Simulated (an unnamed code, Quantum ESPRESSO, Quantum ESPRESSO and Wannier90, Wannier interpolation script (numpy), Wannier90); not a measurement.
# NaIn: intrinsic spin Hall effect

Wanted: a Wannier model of NaIn with spin–orbit coupling and its spin Hall conductivity.

Program: Quantum ESPRESSO and Wannier90. Level of theory: PBE, plane waves, spinors with spin–orbit coupling; Wannier interpolation. Results are calculated unless marked as measured.

The database entry behind the starting cell is an old determination (1933), so it need not match the best structure at ambient conditions.

## (1) Starting point

The structure is cubic, space group Fd-3m (No. 227). The conventional cell has a = 7.312 Å, b = 7.312 Å, c = 7.312 Å, α = 90.00°, β = 90.00°, γ = 90.00°. Nearest to Na lie 4 Na at 3.17 Å and 4 In at 3.17 Å. Nearest to In lie 4 In at 3.17 Å and 4 Na at 3.17 Å. Farther neighbours are not listed.

The cell is taken from the Crystallography Open Database. 

## (2) SCF on spinors

A spin Hall current needs spin–orbit coupling here, so the states are spinors from the start. The run fixes the density and the energy scale for the windows of the Wannier step.

Contents of scf.in:

```
&control
  calculation = 'scf', prefix = 'w', outdir = './tmp', pseudo_dir = './pseudo'
/
&system
  ibrav = 0, nat = 4, ntyp = 2
  ecutwfc = 66
  occupations = 'smearing', smearing = 'fd', degauss = 0.003675
  nbnd = 71
  noncolin = .true., lspinorb = .true.
/
&electrons
  conv_thr = 1e-09, mixing_beta = 0.4, mixing_mode = 'plain', electron_maxstep = 100
/
CELL_PARAMETERS angstrom
 0.00000000 3.65600000 3.65600000
 3.65600000 0.00000000 3.65600000
 3.65600000 3.65600000 0.00000000
ATOMIC_SPECIES
 Na 1.0 Na.upf
 In 1.0 In.upf
ATOMIC_POSITIONS crystal
 Na 0.00000000 0.00000000 0.00000000
 Na 0.25000000 0.25000000 0.25000000
 In 0.50000000 0.50000000 0.50000000
 In 0.75000000 0.75000000 0.75000000
K_POINTS automatic
 4 4 4 0 0 0
```

Run with:

```
$ OMP_NUM_THREADS=1 mpirun -n 4 pw.x -nk 4 -in scf.in > scf.out
```

What it wrote:

```text
[excerpt: banner, timings and solver notes left out]
Program PWSCF v.7.5 starts
     bravais-lattice index     =            0
     lattice parameter (alat)  =       9.7706  a.u.
     unit-cell volume          =     659.5461 (a.u.)^3
     number of atoms/cell      =            4
     number of atomic types    =            2
     number of electrons       =        44.00
     number of Kohn-Sham states=           71
     kinetic-energy cutoff     =      66.0000  Ry
     charge density cutoff     =     264.0000  Ry
     scf convergence threshold =      1.0E-09
     mixing beta               =       0.4000
     number of iterations used =            8  plain     mixing
     Exchange-correlation= PBE
                           (   1   4   3   4   0   0   0)
     Non magnetic calculation with spin-orbit
     celldm(1)=   9.770573  celldm(2)=   0.000000  celldm(3)=   0.000000
     celldm(4)=   0.000000  celldm(5)=   0.000000  celldm(6)=   0.000000
     crystal axes: (cart. coord. in units of alat)
               a(1) = (   0.000000   0.707107   0.707107 )
               a(2) = (   0.707107   0.000000   0.707107 )
               a(3) = (   0.707107   0.707107   0.000000 )
     reciprocal axes: (cart. coord. in units 2 pi/alat)
               b(1) = ( -0.707107  0.707107  0.707107 )
               b(2) = (  0.707107 -0.707107  0.707107 )
               b(3) = (  0.707107  0.707107 -0.707107 )
     PseudoPot. # 1 for Na read from file:
     ./pseudo/Na.upf
     Pseudo is Norm-conserving, Zval =  9.0
     Generated using ONCVPSP code by D. R. Hamann
     PseudoPot. # 2 for In read from file:
     ./pseudo/In.upf
     Pseudo is Norm-conserving + core correction, Zval = 13.0
     Generated using ONCVPSP code by D. R. Hamann
     atomic species   valence    mass     pseudopotential
     Na                9.00     1.00000     Na( 1.00)
     In               13.00     1.00000     In( 1.00)
     48 Sym. Ops., with inversion, found (24 have fractional translation)
   Cartesian axes
     site n.     atom                  positions (alat units)
         1        Na     tau(   1) = (   0.0000000   0.0000000   0.0000000  )
         2        Na     tau(   2) = (   0.3535534   0.3535534   0.3535534  )
         3        In     tau(   3) = (   0.7071068   0.7071068   0.7071068  )
         4        In     tau(   4) = (   1.0606602   1.0606602   1.0606602  )
     number of k points=     8  Fermi-Dirac smearing, width (Ry)=  0.0037
                       cart. coord. in units 2pi/alat
[... cut ...]
    13.9647  13.9647  14.6599  14.6599  16.1359  16.1359  16.9167  16.9167
    18.7392  18.7392  18.8963  18.8963  19.0569  19.0569  19.2216
          k =-0.7071 0.0000 0.0000 (  5962 PWs)   bands (ev):
   -45.4639 -45.4639 -45.4639 -45.4639 -17.5022 -17.5022 -17.5022 -17.5022
   -17.3375 -17.3375 -17.3375 -17.3375 -17.2971 -17.2971 -17.2971 -17.2971
    -7.4253  -7.4253  -7.4253  -7.4253  -7.3773  -7.3773  -7.3773  -7.3773
    -6.6049  -6.6049  -6.6049  -6.6049  -6.5299  -6.5299  -6.5299  -6.5299
    -6.4274  -6.4274  -6.4274  -6.4274   2.1193   2.1193   2.1193   2.1193
     5.9414   5.9414   5.9414   5.9414   7.5815   7.5815   7.5815   7.5815
    13.7269  13.7269  13.7269  13.7269  14.9646  14.9646  14.9646  14.9646
    15.1344  15.1344  15.1344  15.1344  15.4963  15.4963  15.4963  15.4963
    17.8269  17.8269  17.8269  17.8270  18.0497  18.0497  18.0498
          k =-0.7071 0.3536 0.0000 (  5940 PWs)   bands (ev):
   -45.4638 -45.4638 -45.4638 -45.4638 -17.5036 -17.5036 -17.4993 -17.4993
   -17.3461 -17.3461 -17.3189 -17.3189 -17.3124 -17.3124 -17.2895 -17.2895
    -7.4341  -7.4341  -7.4152  -7.4152  -7.3919  -7.3919  -7.3630  -7.3630
    -6.6232  -6.6232  -6.5755  -6.5755  -6.5406  -6.5406  -6.5273  -6.5273
    -6.4546  -6.4546  -6.4038  -6.4038   2.1907   2.1907   2.2186   2.2186
     5.1392   5.1392   5.2304   5.2304   9.9052   9.9052  10.0514  10.0514
    10.4736  10.4736  10.4789  10.4789  14.7713  14.7713  14.8135  14.8135
    14.9505  14.9505  15.0821  15.0821  16.4726  16.4726  16.4758  16.4758
    17.5141  17.5141  17.5403  17.5403  19.7420  19.7432  19.7618
     the Fermi energy is     7.5839 ev
!    total energy              =    -448.54303330 Ry
     estimated scf accuracy    <          4.8E-10 Ry
     smearing contrib. (-TS)   =      -0.00155687 Ry
     internal energy E=F+TS    =    -448.54147643 Ry
     The total energy is F=E-TS. E is the sum of the following terms:
     one-electron contribution =    -209.53877067 Ry
     hartree contribution      =     127.63723663 Ry
     xc contribution           =    -107.64561675 Ry
     ewald contribution        =    -258.99432565 Ry
     convergence has been achieved in  10 iterations
     XML data file, charge density, pseudopotentials, collected wavefunctions
     Called by init_run:
     Called by electrons:
     Called by c_bands:
     Called by *egterg:
     Called by h_psi:
                                        0.00s GPU  (     113 calls)
     General routines
     Parallel routines
=------------------------------------------------------------------------------=
   JOB DONE.
=------------------------------------------------------------------------------=
=------------------------------------------------------------------------------=
   JOB DONE.
=------------------------------------------------------------------------------=
```

It took 77 s on 4 MPI ranks of Arm Neoverse N1, shared host.

Read from the output:

```yaml
fermi_energy: 7.584 eV
```

The run, held to time reversal, converged; its Fermi energy lies at 7.58 eV on this program's zero.

## (3) Reference path

A path that lies mostly off the mesh serves as the test of the interpolation.

Contents of bands.in:

```
&control
  calculation = 'bands', prefix = 'w', outdir = './tmp', pseudo_dir = './pseudo', verbosity = 'low'
/
&system
  ibrav = 0, nat = 4, ntyp = 2
  ecutwfc = 66
  occupations = 'smearing', smearing = 'fd', degauss = 0.003675
  nbnd = 71
  noncolin = .true., lspinorb = .true.
/
&electrons
  conv_thr = 1e-09, mixing_beta = 0.4, mixing_mode = 'plain', electron_maxstep = 100, diago_full_acc = .true.
/
CELL_PARAMETERS angstrom
 0.00000000 3.65600000 3.65600000
 3.65600000 0.00000000 3.65600000
 3.65600000 3.65600000 0.00000000
ATOMIC_SPECIES
 Na 1.0 Na.upf
 In 1.0 In.upf
ATOMIC_POSITIONS crystal
 Na 0.00000000 0.00000000 0.00000000
 Na 0.25000000 0.25000000 0.25000000
 In 0.50000000 0.50000000 0.50000000
 In 0.75000000 0.75000000 0.75000000
K_POINTS crystal_b
6
 0.00000000 0.00000000 0.00000000 10
 0.50000000 0.00000000 0.50000000 10
 0.62500000 0.25000000 0.62500000 10
 0.37500000 0.37500000 0.75000000 10
 0.00000000 0.00000000 0.00000000 10
 0.50000000 0.50000000 0.50000000 10
```

Run with:

```
$ OMP_NUM_THREADS=1 mpirun -n 4 pw.x -nk 4 -in bands.in > bands.out
```

What it wrote:

```text
[excerpt: banner, timings and solver notes left out]
[banner, memory and clock lines left out]
     bravais-lattice index     =            0
     lattice parameter (alat)  =       9.7706  a.u.
     unit-cell volume          =     659.5461 (a.u.)^3
     number of atoms/cell      =            4
     number of atomic types    =            2
     number of electrons       =        44.00
     number of Kohn-Sham states=           71
     kinetic-energy cutoff     =      66.0000  Ry
     charge density cutoff     =     264.0000  Ry
     Exchange-correlation= PBE
[...]
-7.4354  -7.4354  -7.4095  -7.4095  -7.3935  -7.3935  -7.3660  -7.3660
    -6.6185  -6.6185  -6.5983  -6.5983  -6.5584  -6.5584  -6.4584  -6.4584
    -6.4496  -6.4496  -6.4431  -6.4431   1.0172   1.0172   2.7968   2.7968
     7.0497   7.0497   7.3044   7.3044   7.3100   7.3100   9.6305   9.6305
     9.7164   9.7164  11.2511  11.2511  13.5295  13.5295  13.7076  13.7076
    14.2408  14.2408  14.7265  14.7265  15.3115  15.3115  15.3440  15.3440
    18.4074  18.4074  19.0436  19.0436  19.1090  19.1090  20.4708
     XML data file, pseudopotentials, collected wavefunctions
                                        0.00s GPU  (     831 calls)
                                        0.00s GPU  (     831 calls)
```

The job ended after 8.7 min (4 MPI ranks).

## (4) Non-self-consistent run

This interface needs every point of a uniform mesh, without symmetry, and many empty states for the outer window.

Contents of nscf.in:

```
&control
  calculation = 'nscf', prefix = 'w', outdir = './tmp', pseudo_dir = './pseudo', verbosity = 'low'
/
&system
  ibrav = 0, nat = 4, ntyp = 2
  ecutwfc = 66
  occupations = 'smearing', smearing = 'fd', degauss = 0.003675
  nbnd = 102
  noncolin = .true., lspinorb = .true.
  nosym = .true., noinv = .true.
/
&electrons
  conv_thr = 1e-09, mixing_beta = 0.4, mixing_mode = 'plain', electron_maxstep = 100, diago_full_acc = .true.
/
CELL_PARAMETERS angstrom
 0.00000000 3.65600000 3.65600000
 3.65600000 0.00000000 3.65600000
 3.65600000 3.65600000 0.00000000
ATOMIC_SPECIES
 Na 1.0 Na.upf
 In 1.0 In.upf
ATOMIC_POSITIONS crystal
 Na 0.00000000 0.00000000 0.00000000
 Na 0.25000000 0.25000000 0.25000000
 In 0.50000000 0.50000000 0.50000000
 In 0.75000000 0.75000000 0.75000000
K_POINTS crystal
27
 0.0000000000 0.0000000000 0.0000000000 0.03703704
 0.0000000000 0.0000000000 0.3333333333 0.03703704
 0.0000000000 0.0000000000 0.6666666667 0.03703704
 ... (the rest of the uniform mesh)
```

Run with:

```
$ OMP_NUM_THREADS=1 mpirun -n 4 pw.x -nk 4 -in nscf.in > nscf.out
```

What it wrote:

```text
[excerpt: banner, timings and solver notes left out]
[banner, memory and clock lines left out]
     bravais-lattice index     =            0
     lattice parameter (alat)  =       9.7706  a.u.
     unit-cell volume          =     659.5461 (a.u.)^3
     number of atoms/cell      =            4
     number of atomic types    =            2
     number of electrons       =        44.00
     number of Kohn-Sham states=          102
     kinetic-energy cutoff     =      66.0000  Ry
     charge density cutoff     =     264.0000  Ry
[...]
17.0097  17.0097  17.0900  17.0900  17.6123  17.6123  19.9422  19.9422
    22.7205  22.7205  22.9296  22.9296  23.4266  23.4266  23.6304  23.6304
    23.8004  23.8004  23.8354  23.8354  24.0782  24.0782  24.1153  24.1153
    25.1240  25.1240  26.5758  26.5758  26.6377  26.6377  26.7668  26.7668
    27.3526  27.3526  27.4118  27.4118  27.5365  27.5365
     the Fermi energy is     7.4792 ev
     (compare with:     7.5839 eV, computed in scf)
     XML data file, pseudopotentials, collected wavefunctions
                                        0.00s GPU  (     475 calls)
                                        0.00s GPU  (     475 calls)
```

It took 11 min on 4 MPI ranks; 44 min of CPU time.

## (5) The interface to Wannier90

Overlaps between neighbouring points give spreads and the position operator; the spin matrices serve the spin current.

Contents of pw2wan.in:

```
&inputpp
  outdir = './tmp', prefix = 'w', seedname = 'w'
  write_mmn = .true., write_amn = .true., write_spn = .true., spn_formatted = .true.
/
```

Run with:

```
$ OMP_NUM_THREADS=1 mpirun -n 4 pw2wannier90.x -in pw2wan.in > pw2wannier90.out
```

What it wrote:

```text
[excerpt: banner, timings and solver notes left out]
[banner, memory and clock lines left out]
     Reading nscf_save data
     ./tmp/w.save/
     IMPORTANT: XC functional enforced from input :
     Exchange-correlation= PBE
                           (   1   4   3   4   0   0   0)
     Any further DFT definition will be discarded
     Please, verify this is what you really want
     Reading collected, re-writing distributed wavefunctions
      Spin CASE ( non-collinear )
  Wannier mode is: standalone
  -----------------
  *** Reading nnkp
  -----------------
[...]
0.000000    0.000000    0.000000  1  1  1    1.000000
[... cut ...]
  *** Compute  A projections
  Number of local k points =       27
  AMN calculated
  ---------------
  *** Compute  M
  ---------------
  Number of local k points =       27
  MMN calculated
  ------------------
  *** Compute  Spin
  ------------------
  Number of local k points =       27
  SPIN calculated
  *** Orbital terms are not computed
  *** SHC terms are not computed
  ----------------
  *** Write bands
  ----------------
  *** Plot info is not printed
  *** Parity info is not printed
  ------------
  *** Stop pp
  ------------
     Internal routines:
     Internal routines:
```

Elapsed: 49 s, on 4 MPI ranks; 3.3 min of CPU time.

## (6) Wannier90

The subspace is chosen for smoothness across the zone with the frozen states kept; with no localisation steps the functions are the projections of the trial orbitals on that subspace.

Contents of w.win:

```
num_wann = 32
num_bands = 66
exclude_bands = 1-36
dis_win_max = 27.49
dis_froz_max = 9.58
dis_num_iter = 40
dis_conv_tol = 1e-7
dis_mix_ratio = 0.8
num_iter = 0
conv_tol = 1e-6
conv_window = 4
num_print_cycles = 50
guiding_centres = true
spinors = true
spn_formatted = true
write_u_matrices = true
begin projections
f=0.000000,0.000000,0.000000:s;p
f=0.250000,0.250000,0.250000:s;p
f=0.500000,0.500000,0.500000:s;p
f=0.750000,0.750000,0.750000:s;p
end projections
begin unit_cell_cart
ang
 0.00000000 3.65600000 3.65600000
 3.65600000 0.00000000 3.65600000
 3.65600000 3.65600000 0.00000000
end unit_cell_cart
begin atoms_frac
Na 0.00000000 0.00000000 0.00000000
Na 0.25000000 0.25000000 0.25000000
In 0.50000000 0.50000000 0.50000000
In 0.75000000 0.75000000 0.75000000
end atoms_frac
mp_grid = 3 3 3
begin kpoints
 0.0000000000 0.0000000000 0.0000000000
 0.0000000000 0.0000000000 0.3333333333
 0.0000000000 0.0000000000 0.6666666667
 ... (the rest of the uniform mesh)
end kpoints
```

Run with:

```
$ OMP_NUM_THREADS=1 mpirun -n 4 wannier90.x w > wannier90.out
```

What it wrote:

```text
[excerpt: banners, tables of k-points and intermediate centres left out]
                                    SYSTEM
                                    ------
                              Lattice Vectors (Ang)
                    a_1     0.000000   3.656000   3.656000
                    a_2     3.656000   0.000000   3.656000
                    a_3     3.656000   3.656000   0.000000
                   Unit Cell Volume:      97.73465  (Ang^3)
                        Reciprocal-Space Vectors (Ang^-1)
                    b_1    -0.859298   0.859298   0.859298
                    b_2     0.859298  -0.859298   0.859298
                    b_3     0.859298   0.859298  -0.859298
 *----------------------------------------------------------------------------*
 |   Site       Fractional Coordinate          Cartesian Coordinate (Ang)     |
 +----------------------------------------------------------------------------+
 | na   1   0.00000   0.00000   0.00000   |    0.00000   0.00000   0.00000    |
 | na   2   0.25000   0.25000   0.25000   |    1.82800   1.82800   1.82800    |
 | in   1   0.50000   0.50000   0.50000   |    3.65600   3.65600   3.65600    |
 | in   2   0.75000   0.75000   0.75000   |    5.48400   5.48400   5.48400    |
 *----------------------------------------------------------------------------*
[... cut ...]
  WF centre and spread   14  (  1.828000,  1.828000,  1.828000 )     3.17491915
  WF centre and spread   15  (  1.828000,  1.828000,  1.828000 )     3.17491912
  WF centre and spread   16  (  1.828000,  1.828000,  1.828000 )     3.17491913
  WF centre and spread   17  (  3.656000,  3.656000,  3.656000 )     1.76236717
  WF centre and spread   18  (  3.656000,  3.656000,  3.656000 )     1.76236717
  WF centre and spread   19  (  3.656000,  3.656000,  3.656000 )     2.30279483
  WF centre and spread   20  (  3.656000,  3.656000,  3.656000 )     2.30279483
  WF centre and spread   21  (  3.656000,  3.656000,  3.656000 )     2.30279437
  WF centre and spread   22  (  3.656000,  3.656000,  3.656000 )     2.30279438
  WF centre and spread   23  (  3.656000,  3.656000,  3.656000 )     2.30279438
  WF centre and spread   24  (  3.656000,  3.656000,  3.656000 )     2.30279437
  WF centre and spread   25  (  5.484000,  5.484000,  5.484000 )     1.76236731
  WF centre and spread   26  (  5.484000,  5.484000,  5.484000 )     1.76236731
  WF centre and spread   27  (  5.484000,  5.484000,  5.484000 )     2.30279486
  WF centre and spread   28  (  5.484000,  5.484000,  5.484000 )     2.30279486
  WF centre and spread   29  (  5.484000,  5.484000,  5.484000 )     2.30279440
  WF centre and spread   30  (  5.484000,  5.484000,  5.484000 )     2.30279440
  WF centre and spread   31  (  5.484000,  5.484000,  5.484000 )     2.30279440
  WF centre and spread   32  (  5.484000,  5.484000,  5.484000 )     2.30279440
  Sum of centres and spreads ( 87.744000, 87.744000, 87.744000 )    84.34895002
         Spreads (Ang^2)       Omega I      =    48.229854663
        ================       Omega D      =     0.047269541
                               Omega OD     =    36.071826041
    Final Spread (Ang^2)       Omega Total  =    84.348950244
 Writing checkpoint file w.chk... done
 *---------------------------------------------------------------------------*
 |                               PLOTTING                                    |
 *---------------------------------------------------------------------------*
 *===========================================================================*
 *===========================================================================*
 All done: wannier90 exiting
```

Wannier90's subspace iteration was stopped at its cap, which is common practice; the check of the interpolation is the first test of the model.

This step gave:

- gauge-invariant spread: 48.23 Å²
- diagonal spread: 0.04727 Å²
- off-diagonal spread: 36.07 Å²
- total spread: 84.35 Å²

[end of part 1 of 2]

[Logs and program files are shortened in this print: banners, set-up blocks, solver, clock and traceback lines can be left out without a mark of their own.]

[Logs are printed without paths, hosts, clocks, repeated set-up lines and the standing remarks that a program may print on its own settings, such as how far it seeks lower states.]

[Hosts, paths, dates, database ids (printed as entryN), source tags and the programs' standing remarks are cut or masked in the printed files.]

[Where a cell is said to come from a database of computed structures, the database is the Materials Project.]

[Lattice constants of own cells that a recipe calls measured were typed without a cited source.]
